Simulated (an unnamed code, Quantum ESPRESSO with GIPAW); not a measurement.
# Working through the 13C shielding tensor of CHO2

A GIPAW calculation (PBEsol, plane-wave PAW, Quantum ESPRESSO with GIPAW in a patched development version; no macroscopic shape term) gives this shielding tensor, in ppm and Cartesian axes, for one C site of CHO2 (atom 9; CO2C; site symmetry 1):

```
    -77.11       16.01      -26.80
     22.74       42.47       19.08
    -34.34       17.72       27.36
```

The cell is the P2_1/c form of a database entry, atoms relaxed, static and at 0 K.

Shifts follow from reference lines fitted to measured solids with this functional and these files. 13C: δ = (162.2 − σ), zero at TMS, fitted to 6 measured values, from C, KHCO3, Li2CO3, MgCO3, Na2CO3 and SiC, with a scatter of 0.77 ppm r.m.s., on σ without the shape term. Kinds of site that fitted badly were split off after the misses were seen, so the scatter is that of the points kept.

**Task.** Find the isotropic shielding, the principal values, span and skew, and the reduced anisotropy and asymmetry, and turn them into shifts.

1. The isotropic value is a third of the trace: (-77.11 + 42.47 + 27.36) / 3 = -2.4 ppm.

2. Line positions depend to first order on the symmetric part alone, (σ + σᵀ)/2. The antisymmetric part, at most 3.8 ppm here, drops out. Less the isotropic value, the symmetric part is

```
    -74.68       19.38      -30.57
     19.38       44.90       18.40
    -30.57       18.40       29.79
```

3. For this traceless matrix D, let p = tr(D²)/6 = 1963 and q = det(D)/2 = -74763. With φ = arccos(q / p^(3/2)) / 3 = 49.76°, the eigenvalues are 2√p cos(φ + 120°·m): 57.2, 30.0 and -87.2. So σ11 = -89.6, σ22 = 27.5 and σ33 = 54.8 ppm.

4. Span Ω = σ33 − σ11 = 144.4 ppm. Skew κ = 3(σ_iso − σ22)/Ω = -0.62.

5. In the Haeberlen order, zz is the value farthest from σ_iso (-89.6), yy the nearest (27.5). The reduced anisotropy is σ_zz − σ_iso = -87.2 ppm and η = (σ_yy − σ_xx)/(σ_zz − σ_iso) = 0.31.

6. On the shift scale δ = (162.2 − σ): δ_iso = 164.7 ppm, δ11 = 251.9, δ22 = 134.7, δ33 = 107.4 ppm. From the shielding alone, a static powder pattern of a rigid site has its edges at δ11 and δ33 and its peak at δ22; dipolar coupling to nearby protons would widen it unless decoupled. The line's scatter, 0.77 ppm, is the least error to expect on δ_iso.

Measured cost of this study's runs, whether or not they are used above (PBEsol, HCO2, 16 atoms, k-mesh 5×4×5, cutoff 55 Ry), all on 4 MPI ranks of Arm Neoverse V2, shared host:

| program | run | wall time |
| --- | --- | --- |
| Quantum ESPRESSO's pw.x | SCF | 3.7 min |
| Quantum ESPRESSO's gipaw.x | NMR shieldings | 21 min |

Each time is that of one step. Some steps read the files of earlier runs, which need not all be listed here.

[Banner, clock, file and message-heading lines were taken out of the pw.x and gipaw.x logs.]

[Logs are printed without paths, hosts, clocks, repeated set-up lines and the standing remarks that a program may print on its own settings, such as how far it seeks lower states.]

[Hosts, paths, dates, database ids (printed as entryN), source tags and the programs' standing remarks are cut or masked in the printed files.]

[This study's Quantum ESPRESSO runs used a patched development version (8.0dev).]
